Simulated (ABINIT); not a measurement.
## Beyond one shot: BiOBr (P4/nmm)

Aim: iterate the self-energy on BiOBr (P4/nmm) and follow the gap from cycle to cycle.

Calculated with ABINIT 10.8.3; PBEsol and many-body steps on it, plane waves.

The database entry behind the starting cell differs from later determinations by our own check (0.1 to 0.3 % short, probably kX units), so it need not match the best structure at ambient conditions.

### Step 1. Set-up

Symmetry: P4/nmm, No. 129, tetragonal system. The conventional cell has a = 3.916 Å, b = 3.916 Å, c = 8.077 Å, α = 90.00°, β = 90.00°, γ = 90.00°. Bi has 4 O at 2.32 Å and 4 Br at 3.18 Å nearest. Nearest to Br lie 4 Bi at 3.18 Å. Nearest to O lie 4 Bi at 2.32 Å. Farther neighbours and most contacts between anions are not listed.

The cell and positions come from the Crystallography Open Database and are kept as given unless a step says otherwise. Spin-orbit coupling is left out unless a step names it.

### Step 2. Empty states on the mesh, 4×4×2 mesh, 146 bands

This step: ABINIT 10.8.3; DFT, PBEsol, plane waves, norm-conserving pseudopotentials.

The sums over transitions need many empty states on a uniform mesh; this step solves for them.

run.abi

```
acell 3*1.0 Angstrom
rprim 
  3.916000000000 0.000000000000 0.000000000000
  0.000000000000 3.916000000000 0.000000000000
  0.000000000000 0.000000000000 8.077000000000
ntypat 3
znucl 83 35 8
natom 6
typat 1 1 2 2 3 3
xred 
  0.000000000000 0.500000000000 0.154000000000
  0.500000000000 0.000000000000 0.846000000000
  0.000000000000 0.500000000000 0.653000000000
  0.500000000000 0.000000000000 0.347000000000
  0.000000000000 0.000000000000 0.000000000000
  0.500000000000 0.500000000000 0.000000000000
pp_dirpath "pseudos"
pseudos "Bi.upf, Br.upf, O.upf"
ecut 42
ngkpt 4 4 2
nshiftk 1
shiftk 0 0 0
kptopt 1
chksymbreak 0
iscf -2
irdden 1
istwfk *1
nband 146
nbdbuf 12
tolwfr 1e-09
nstep 60
prtvol 0
indata_prefix "in"
outdata_prefix "out"
tmpdata_prefix "tmp"
```

The run is started by

```
$ OMP_NUM_THREADS=1 mpirun -n 4 abinit run.abi > log
```

Numbers of over 12 decimals in the logs are rounded to 6 here.

Output:

```text
.Version 10.8.3 of ABINIT. v10.8.2 released Aug 2026.

 Symmetries : space group P4/n m m (#129); Bravais tP (primitive tetrag.)
[... echo of the input left out ...]
== DATASET  1 ==================================================================
-   mpi_nproc: 4, omp_nthreads: 1 (-1 if OMP is not activated)

--- !DatasetInfo
iteration_state: {dtset: 1, }
dimensions: {natom: 6, nkpt: 12, mband: 146, nsppol: 1, nspinor: 1, nspden: 1, mpw: 10904, }
cutoff_energies: {ecut:  42.0, pawecutdg:  -1.0, }
[...]
1.64538    1.65042    1.65306    1.65306    1.67317    1.69778    1.72540    1.72540
   1.73222    1.73648    1.74109    1.74109    1.76447    1.76447    1.76616    1.77422
   1.77935    1.81434
 prteigrs : prtvol=0 or 1, do not print more k-points.

== END DATASET(S) ==============================================================
================================================================================

 -outvars: echo values of variables after computation  --------
            nband         146
             nkpt          12
          spgroup         129
 [... the other variables as echoed above ...]

 Calculation completed.
```

Elapsed: 2.7 min, on 4 MPI ranks of Arm Neoverse V2, shared host; peak memory 0.69 GiB.

Numbers from this step:

```yaml
gap: 2.207 eV
k_of_the_valence_top: 0.5, 0, 0.5
k_of_the_conduction_bottom: 0, 0, 0.5
least_direct_gap: 2.272 eV
k_points_computed: 12
lowest_point_of_the_top_converged_band_above_the_valence_top: 39.54 eV
```

On this mesh the gap is 2.207 eV.

The density comes from a self-consistent run that is not shown.

### Step 3. Screening, 4×4×2 mesh, 134 bands, screening to 103.4 eV

The RPA dielectric matrix is built and inverted for each q.

This step: RPA screening on PBEsol, plane waves, norm-conserving pseudopotentials.

Edit run.abi of step 2 so:

```diff
@@ -24,10 +24,11 @@
 chksymbreak 0
-iscf -2
-irdden 1
 istwfk *1
-nband 146
-nbdbuf 12
-tolwfr 1e-09
-nstep 60
-prtvol 0
+occopt 1
+irdwfk 1
+optdriver 3
+nband 134
+ecuteps 3.8
+inclvkb 2
+awtr 1
+symchi 1
 indata_prefix "in"
```

Output:

```text
.Version 10.8.3 of ABINIT. v10.8.2 released Aug 2026.

 Symmetries : space group P4/n m m (#129); Bravais tP (primitive tetrag.)
[... echo of the input left out ...]
== DATASET  1 ==================================================================
-   mpi_nproc: 4, omp_nthreads: 1 (-1 if OMP is not activated)

--- !DatasetInfo
iteration_state: {dtset: 1, }
dimensions: {natom: 6, nkpt: 12, mband: 134, nsppol: 1, nspinor: 1, nspden: 1, mpw: 10904, }
cutoff_energies: {ecut:  42.0, pawecutdg:  -1.0, }
electrons: {nelect:   9.20000000E+01, charge:   0.00000000E+00, occopt:   1.00000000E+00, tsmear:   1.00000000E-02, }

 SCREENING: Calculation of the susceptibility and dielectric matrices

 Based on a program developped by R.W. Godby, V. Olevano, G. Onida, and L. Reining.
 Incorporated in ABINIT by V. Olevano, G.-M. Rignanese, and M. Torrent.
.Using double precision arithmetic ; gwpc =  8

[... cell and pseudopotentials left out ...]
--------------------------------------------------------------------------------

 ==== K-mesh for the wavefunctions ====
 Number of points in the irreducible wedge :    12
[... list of points left out ...]
 Together with 16 symmetry operations and time-reversal symmetry
 yields    32 points in the full Brillouin Zone.

 ==== Q-mesh for the screening function ====
 Number of points in the irreducible wedge :    12
[... list of points left out ...]
 Together with 16 symmetry operations and time-reversal symmetry
 yields    32 points in the full Brillouin Zone.

 setmesh: FFT mesh size selected  =    30x   30x   60
          total number of points  =        54000

 vcoul_init : cutoff-mode = AUXILIARY_FUNCTION
 q-points for optical limit:   1
     1)      0.000010    0.000020    0.000030

- screening: taking advantage of time-reversal symmetry
- Maximum band index for partially occupied states nbvw = 46
- Remaining bands to be divided among processors   nbcw = 88
- Number of bands treated by each node ~22

 Number of electrons calculated from density =   92.0000; Expected =   92.0000
 average of density, n =  0.110067
 r_s =    1.2944
 omega_plasma =   32.0025 [eV]

 calculating chi0 at frequencies [eV] :
  1    0.000000E+00    0.000000E+00
  2    0.000000E+00    3.200247E+01

--------------------------------------------------------------------------------
  q-point number  1        q = ( 0.000000, 0.000000, 0.000000) [r.l.u.]
--------------------------------------------------------------------------------
[... chi0 elements left out ...]
 For q-point:  0.000010 0.000020 0.000030
  dielectric constant =   6.7910
  dielectric constant without local fields =   7.7253

  Average fulfillment of the sum rule on Im[epsilon] for q-point    1 :     47.56  [%]
[... wings left out ...]
  q-point number  2        q = ( 0.250000, 0.000000, 0.000000) [r.l.u.]
--------------------------------------------------------------------------------
[... chi0 elements left out ...]
  Average fulfillment of the sum rule on Im[epsilon] for q-point    2 :     54.50  [%]

 [... 10 further q-points ...]
```

Elapsed: 4.4 min, on 4 MPI ranks; peak memory 3.8 GiB; 17 min of CPU time.

Numbers from this step:

- ε∞ with local fields, on this mesh, along the program's q direction: 6.791
- the same without local fields: 7.725
- plasma frequency: 32.00 eV
- plane waves in the screening matrix: 305

Local fields lower ε∞ by 12 %. On a Γ-centred mesh this coarse the value itself is usually too large, while a short band sum pulls it down.

### Step 4. G0W0

The self-energy is evaluated for the states that the input lists, and the levels follow from it, in one-shot runs by the linearised quasiparticle equation.

This step: G0W0 on PBEsol, plane waves, norm-conserving pseudopotentials.

Edit run.abi of step 3 so:

```diff
@@ -27,8 +27,19 @@
 irdwfk 1
-optdriver 3
+optdriver 4
 nband 134
+gwcalctyp 0
+ecutsigx 42
+symsigma 1
+nkptgw 3
+kptgw 
+  0.5000000000 0.0000000000 0.5000000000
+  0.0000000000 0.0000000000 0.5000000000
+  0.0000000000 0.0000000000 0.0000000000
+bdgw 
+  45 48
+  44 48
+  44 48
 ecuteps 3.8
-inclvkb 2
-awtr 1
-symchi 1
+irdscr 1
+ppmodel 1
 indata_prefix "in"
```

Output:

```text
.Version 10.8.3 of ABINIT. v10.8.2 released Aug 2026.

 Symmetries : space group P4/n m m (#129); Bravais tP (primitive tetrag.)
[... echo of the input left out ...]
== DATASET  1 ==================================================================
-   mpi_nproc: 4, omp_nthreads: 1 (-1 if OMP is not activated)

--- !DatasetInfo
iteration_state: {dtset: 1, }
dimensions: {natom: 6, nkpt: 12, mband: 134, nsppol: 1, nspinor: 1, nspden: 1, mpw: 10904, }
cutoff_energies: {ecut:  42.0, pawecutdg:  -1.0, }
electrons: {nelect:   9.20000000E+01, charge:   0.00000000E+00, occopt:   1.00000000E+00, tsmear:   1.00000000E-02, }

 SIGMA: Calculation of the GW corrections

 Based on a program developped by R.W. Godby, V. Olevano, G. Onida, and L. Reining.
 Incorporated in ABINIT by V. Olevano, G.-M. Rignanese, and M. Torrent.
.Using double precision arithmetic ; gwpc =  8

[... cell and pseudopotentials left out ...]
--------------------------------------------------------------------------------

 ==== K-mesh for the wavefunctions ====
 Number of points in the irreducible wedge :    12
[... list of points left out ...]
 Together with 16 symmetry operations and time-reversal symmetry
 yields    32 points in the full Brillouin Zone.

 ==== Q-mesh for screening function ====
 Number of points in the irreducible wedge :    12
[... list of points left out ...]
 Together with 16 symmetry operations and time-reversal symmetry
 yields    32 points in the full Brillouin Zone.

 vcoul_init : cutoff-mode = AUXILIARY_FUNCTION
 q-points for optical limit:   1
     1)      0.000010    0.000020    0.000030
 setmesh: FFT mesh size selected  =    48x   48x   96
          total number of points  =       221184

 Number of electrons calculated from density =   92.0000; Expected =   92.0000
 average of density, n =  0.110067
 r_s =    1.2944
 omega_plasma =   32.0025 [eV]

 === KS Band Gaps ===
  >>>> For spin  1
   Minimum direct gap =   2.2719 [eV], located at k-point      :   0.0000  0.0000  0.5000
   Fundamental gap    =   2.2071 [eV], Top of valence bands at :   0.5000  0.0000  0.5000
                                       Bottom of conduction at :   0.0000  0.0000  0.5000
 SIGMA fundamental parameters:
 PLASMON POLE MODEL  1
 number of plane-waves for SigmaX                10817
 number of plane-waves for SigmaC and W            305
 number of plane-waves for wavefunctions         10817
 number of bands                                   134
 number of independent spin polarizations            1
 number of spinorial components                      1
 number of k-points in IBZ                          12
 number of q-points in IBZ                          12
 number of symmetry operations                      16
 number of k-points in BZ                           32
 number of q-points in BZ                           32
 number of frequencies for dSigma/dE                 9
 frequency step for dSigma/dE [eV]                0.25
 number of omega for Sigma on real axis              0
 max omega for Sigma on real axis  [eV]           0.00
 zcut for avoiding poles [eV]                     0.10

 EPSILON^-1 parameters (SCR file):
 dimension of the eps^-1 matrix on file            305
 dimension of the eps^-1 matrix used               305
 number of plane-waves for wavefunctions         10817
 number of bands                                   134
 number of q-points in IBZ                          12
 number of frequencies                               2
 number of real frequencies                          1
 number of imag frequencies                          1

 matrix elements of self-energy operator (all in [eV])

 Perturbative Calculation

--- !SelfEnergy_ee
iteration_state: {dtset: 1, }
kpoint     : [   0.500,    0.000,    0.500, ]
spin       : 1
KS_gap     :    4.212
QP_gap     :    5.773
Delta_QP_KS:    1.562
data: !SigmaeeData |
     Band     E0 <VxcDFT>   SigX SigC(E0)      Z dSigC/dE  Sig(E)    E-E0       E
       45   5.246 -16.544 -20.520   3.126   0.801  -0.248 -17.224  -0.681   4.565
       46   5.246 -16.544 -20.520   3.126   0.801  -0.248 -17.224  -0.681   4.565
       47   9.457 -13.750  -9.801  -2.880   0.824  -0.214 -12.869   0.881  10.338
       48   9.457 -13.750  -9.801  -2.880   0.824  -0.214 -12.869   0.881  10.338

--- !SelfEnergy_ee
iteration_state: {dtset: 1, }
kpoint     : [   0.000,    0.000,    0.500, ]
spin       : 1
KS_gap     :    2.272
QP_gap     :    4.200
Delta_QP_KS:    1.929
data: !SigmaeeData |
     Band     E0 <VxcDFT>   SigX SigC(E0)      Z dSigC/dE  Sig(E)    E-E0       E
       44   4.868 -15.230 -19.922   3.205   0.806  -0.241 -16.428  -1.198   3.670
       45   4.868 -15.230 -19.922   3.205   0.806  -0.241 -16.428  -1.198   3.670
[...]
--- !SelfEnergy_ee
iteration_state: {dtset: 1, }
kpoint     : [   0.000,    0.000,    0.000, ]
spin       : 1
KS_gap     :    3.009
QP_gap     :    4.879
Delta_QP_KS:    1.871
data: !SigmaeeData |
     Band     E0 <VxcDFT>   SigX SigC(E0)      Z dSigC/dE  Sig(E)    E-E0       E
[...]
46   4.642 -14.404 -18.341   2.666   0.814  -0.228 -15.439  -1.035   3.606
       47   7.650 -12.999  -9.054  -2.941   0.832  -0.201 -12.163   0.836   8.486
       48   8.580 -13.313  -9.741  -2.725   0.830  -0.205 -12.610   0.703   9.282

== END DATASET(S) ==============================================================
================================================================================

 -outvars: echo values of variables after computation  --------
           etotal      0.0000000000E+00
            nband         134
             nkpt          12
          spgroup         129
 [... the other variables as echoed above ...]

 Calculation completed.
```

The job ended after 37 s (4 MPI ranks; peak memory 3.2 GiB).

Numbers from this step:

```
G0W0 gap on the points computed              : 3.631 eV
starting gap on the mesh                     : 2.207 eV
k of the valence top                         : 0.5, 0, 0.5
k of the conduction bottom                   : 0, 0, 0.5
Z at the valence top                         : 0.801
Z at the conduction bottom                   : 0.834
least direct G0W0 gap on the computed points : 4.200 eV
```

The gap on the mesh goes from 2.21 eV to 3.63 eV, a correction of +1.42 eV.

### Step 5. evGW0, cycle 1

This step: evGW0 on PBEsol, plane waves, norm-conserving pseudopotentials.

Edit run.abi of step 4 so:

```diff
@@ -29,14 +29,32 @@
 nband 134
-gwcalctyp 0
+gwcalctyp 10
 ecutsigx 42
 symsigma 1
-nkptgw 3
+nkptgw 12
 kptgw 
+  0.0000000000 0.0000000000 0.0000000000
+  0.2500000000 0.0000000000 0.0000000000
+  0.5000000000 0.0000000000 0.0000000000
+  0.2500000000 0.2500000000 0.0000000000
+  0.5000000000 0.2500000000 0.0000000000
+  0.5000000000 0.5000000000 0.0000000000
+  0.0000000000 0.0000000000 0.5000000000
+  0.2500000000 0.0000000000 0.5000000000
   0.5000000000 0.0000000000 0.5000000000
-  0.0000000000 0.0000000000 0.5000000000
-  0.0000000000 0.0000000000 0.0000000000
+  0.2500000000 0.2500000000 0.5000000000
+  0.5000000000 0.2500000000 0.5000000000
+  0.5000000000 0.5000000000 0.5000000000
 bdgw 
-  45 48
-  44 48
-  44 48
+  33 52
+  33 52
+  33 52
+  33 52
+  33 52
+  33 52
+  33 52
+  33 52
+  33 52
+  33 52
+  33 52
+  33 52
 ecuteps 3.8
```

Output:

```text
.Version 10.8.3 of ABINIT. v10.8.2 released Aug 2026.

 Symmetries : space group P4/n m m (#129); Bravais tP (primitive tetrag.)
[... echo of the input left out ...]
== DATASET  1 ==================================================================
-   mpi_nproc: 4, omp_nthreads: 1 (-1 if OMP is not activated)

--- !DatasetInfo
iteration_state: {dtset: 1, }
dimensions: {natom: 6, nkpt: 12, mband: 134, nsppol: 1, nspinor: 1, nspden: 1, mpw: 10904, }
cutoff_energies: {ecut:  42.0, pawecutdg:  -1.0, }
electrons: {nelect:   9.20000000E+01, charge:   0.00000000E+00, occopt:   1.00000000E+00, tsmear:   1.00000000E-02, }

 SIGMA: Calculation of the GW corrections

 Based on a program developped by R.W. Godby, V. Olevano, G. Onida, and L. Reining.
 Incorporated in ABINIT by V. Olevano, G.-M. Rignanese, and M. Torrent.
.Using double precision arithmetic ; gwpc =  8

[... cell and pseudopotentials left out ...]
--------------------------------------------------------------------------------

 ==== K-mesh for the wavefunctions ====
 Number of points in the irreducible wedge :    12
[... list of points left out ...]
 Together with 16 symmetry operations and time-reversal symmetry
 yields    32 points in the full Brillouin Zone.

 ==== Q-mesh for screening function ====
 Number of points in the irreducible wedge :    12
[... list of points left out ...]
 Together with 16 symmetry operations and time-reversal symmetry
 yields    32 points in the full Brillouin Zone.

 vcoul_init : cutoff-mode = AUXILIARY_FUNCTION
 q-points for optical limit:   1
     1)      0.000010    0.000020    0.000030
 setmesh: FFT mesh size selected  =    48x   48x   96
          total number of points  =       221184

 Number of electrons calculated from density =   92.0000; Expected =   92.0000
[...]
spin       : 1
KS_gap     :    4.093
QP_gap     :    6.039
Delta_QP_KS:    1.945
data: !SigmaeeData |
     Band     E_DFT   <VxcDFT>   E(N-1)  <Hhartree>   SigX  SigC[E(N-1)]    Z     dSigC/dE  Sig[E(N)]  DeltaE  E(N)_pert E(N)_diago
[...]
--- !SelfEnergy_ee
iteration_state: {dtset: 1, }
kpoint     : [   0.500,    0.500,    0.500, ]
spin       : 1
KS_gap     :    5.015
QP_gap     :    5.458
Delta_QP_KS:    0.443
data: !SigmaeeData |
     Band     E_DFT   <VxcDFT>   E(N-1)  <Hhartree>   SigX  SigC[E(N-1)]    Z     dSigC/dE  Sig[E(N)]  DeltaE  E(N)_pert E(N)_diago
[...]
51    11.020   -14.769    11.020    25.789   -10.159    -3.113     0.810    -0.234   -13.556     1.214    12.234    12.517
       52    11.020   -14.769    11.020    25.789   -10.159    -3.113     0.810    -0.234   -13.556     1.214    12.234    12.518

 New Fermi energy :        2.384610E-01 Ha ,    6.488854E+00 eV

 === QP Band Gaps ===
  >>>> For spin  1
   Minimum direct gap =   3.9663 [eV], located at k-point      :   0.0000  0.0000  0.5000
   Fundamental gap    =   3.7111 [eV], Top of valence bands at :   0.5000  0.5000  0.0000
                                       Bottom of conduction at :   0.0000  0.0000  0.5000

 writing QP data on file : out_QPS

 Convergence of QP corrections
 >>>>> For spin  1 <<<<<
.  kptgw no:  1; Maximum DeltaE = (   0.000   0.000) for band index: 19
.  kptgw no:  2; Maximum DeltaE = (  -1.290  -0.000) for band index: 20
.  kptgw no:  3; Maximum DeltaE = (   1.327   0.000) for band index: 11
[...]
.  kptgw no: 11; Maximum DeltaE = (  -0.889  -0.000) for band index: 19
.  kptgw no: 12; Maximum DeltaE = (   1.168  -0.000) for band index: 11

== END DATASET(S) ==============================================================
================================================================================

 -outvars: echo values of variables after computation  --------
           etotal      0.0000000000E+00
            nband         134
             nkpt          12
          spgroup         129
 [... the other variables as echoed above ...]

 Calculation completed.
```

The job ended after 12 min (4 MPI ranks; peak memory 6.1 GiB).

This step gave:

* quasiparticle gap on the mesh: 3.711 eV
* gap of the density functional on the mesh: 2.207 eV
* k of the valence top: 0.5, 0.5, 0
* k of the conduction bottom: 0, 0, 0.5
* Z at the valence top: 0.805
* Z at the conduction bottom: 0.834
* least direct quasiparticle gap on the computed points: 3.966 eV

Against G0W0 in ABINIT (4×4×2 mesh, 134 bands, screening to 103.4 eV, Godby-Needs plasmon pole), the gap moves by +0.080 eV. This first cycle still uses the starting levels; it takes the full correction, at all points of the mesh, and its linearised value is 3.550 eV, which differs from the one-shot value, so the two runs differ in points or set-up as well.

### Step 6. evGW0, cycle 2

The corrected levels of the last cycle go back in.

Edit run.abi of step 5 so:

```diff
@@ -62,2 +62,3 @@
 ppmodel 1
+irdqps 1
 indata_prefix "in"
```

Output:

```text
.Version 10.8.3 of ABINIT. v10.8.2 released Aug 2026.

 Symmetries : space group P4/n m m (#129); Bravais tP (primitive tetrag.)
[... echo of the input left out ...]
== DATASET  1 ==================================================================
-   mpi_nproc: 4, omp_nthreads: 1 (-1 if OMP is not activated)

--- !DatasetInfo
iteration_state: {dtset: 1, }
dimensions: {natom: 6, nkpt: 12, mband: 134, nsppol: 1, nspinor: 1, nspden: 1, mpw: 10904, }
cutoff_energies: {ecut:  42.0, pawecutdg:  -1.0, }
[...]
.  kptgw no:  3; Maximum DeltaE = (  -0.089   0.000) for band index:  9
[...]
.  kptgw no: 11; Maximum DeltaE = (   0.091   0.001) for band index: 19
.  kptgw no: 12; Maximum DeltaE = (   0.041   0.001) for band index: 18

== END DATASET(S) ==============================================================
================================================================================

 -outvars: echo values of variables after computation  --------
           etotal      0.0000000000E+00
            nband         134
             nkpt          12
          spgroup         129
 [... the other variables as echoed above ...]

 Calculation completed.
```

Run time: 12 min. Hardware: 4 MPI ranks; peak memory 6.1 GiB; 48 min of CPU time.

This step gave:

* quasiparticle gap on the mesh: 3.714 eV
* gap of the density functional on the mesh: 2.207 eV
* k of the valence top: 0.5, 0, 0
* k of the conduction bottom: 0, 0, 0.5
* least direct quasiparticle gap on the computed points: 3.979 eV

Against the cycle before, the gap moves by +0.003 eV.

[end of part 1 of 3]

[Paths, hosts, dates, memory and timing lines, banners, echoed tables and standing remarks are left out of the program output.]

[Logs are printed without paths, hosts, clocks, repeated set-up lines and the standing remarks that a program may print on its own settings, such as how far it seeks lower states.]

[Runs of the session that timed out or met a known fault of the program may be left out.]

[Hosts, paths, dates, database ids (printed as entryN), source tags and the programs' standing remarks are cut or masked in the printed files.]

[G0W0 gaps are taken among the corrected bands and points alone; a level outside them can change the order at an edge.]

[Where the unnamed code stands beside ABINIT at settings called matched, ABINIT's density can come from a denser mesh and the files from another edition; pairs whose starting gaps differed by over 0.03 eV were left out, so agreement reads better than it is.]
